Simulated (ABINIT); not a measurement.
BaTiO3 (R3m), treated twice.

Symmetry: R3m, No. 160, trigonal system. Conventional cell: a = 5.655 Å, b = 5.655 Å, c = 6.955 Å, α = 90.00°, β = 90.00°, γ = 120.00°. Ba has 12 O at 2.79 to 2.89 Å nearest. Nearest to Ti lie 6 O at 1.87 to 2.14 Å. Nearest to O lie 2 Ti at 1.87 to 2.14 Å and 4 Ba at 2.79 to 2.89 Å. Farther neighbours and most contacts between anions are not listed.

```xyz
5
Lattice="2.8274 1.6324 2.3184 -2.8274 1.6324 2.3184 0.0000 -3.2648 2.3184" Properties=species:S:1:pos:R:3 pbc="T T T"
Ba    0.0000    0.0000    0.0000
Ti    0.0000    0.0000    3.3698
O     0.0000    1.6033    2.3988
O    -1.3885   -0.8017    2.3988
O     1.3885   -0.8017    2.3988
```

The cell and positions come from the Crystallography Open Database and are kept as given unless a step says otherwise. Spin-orbit coupling is left out unless a run names it.

The first (ABINIT, G0W0 on LDA, norm-conserving files, 4×4×4 mesh, 79 bands, screening to 68.6 eV, Godby-Needs plasmon pole) moved the gap on the mesh from 2.35 eV to 4.25 eV.

Question: What gap does the second give (ABINIT, G0W0 on LDA, norm-conserving files, 4×4×4 mesh, 347 bands, screening to 214.4 eV, Godby-Needs plasmon pole)?

4.13 eV, that is −0.12 eV from the first. More bands and a higher cutoff deepen the correlation part, unequally for the two edges.

The 4×4×4 mesh is coarse for this cell, which bears on the long-range parts of exchange and screening.

The many-body steps are scalar-relativistic: spin-orbit coupling is not in them.

Wall times in the study that this comes from, which may hold more runs than are used here (ABINIT, LDA, BaTiO3, 5 atoms, cutoff 38 Ha), all on 4 MPI ranks of Arm Neoverse V2, shared host:

| run | k-mesh | bands | screening cutoff | frequencies | wall time |
| --- | --- | --- | --- | --- | --- |
| SCF | 6×6×6 | – | – | – | 51 s |
| states at fixed density | 4×4×4 | 503 | – | – | 4.8 min |
| screening | 4×4×4 | 79 | 2.5 Ha | plasmon pole | 34 s |
| G0W0 self-energy | 4×4×4 | 79 | 2.5 Ha | plasmon pole | 7.1 s |
| screening | 4×4×4 | 347 | 7.9 Ha | plasmon pole | 11 min |
| G0W0 self-energy | 4×4×4 | 347 | 7.9 Ha | plasmon pole | 3.8 min |

Each time is that of one step. Some steps read the files of earlier runs, which need not all be listed here.

[Paths, hosts, dates, memory and timing lines, banners, echoed tables and standing remarks are left out of the program output.]

[Logs are printed without paths, hosts, clocks, repeated set-up lines and the standing remarks that a program may print on its own settings, such as how far it seeks lower states.]

[Runs of the session that timed out or met a known fault of the program may be left out.]

[Hosts, paths, dates, database ids (printed as entryN), source tags and the programs' standing remarks are cut or masked in the printed files.]

[G0W0 gaps are taken among the corrected bands and points alone; a level outside them can change the order at an edge.]

[Where the unnamed code stands beside ABINIT at settings called matched, ABINIT's density can come from a denser mesh and the files from another edition; pairs whose starting gaps differed by over 0.03 eV were left out, so agreement reads better than it is.]
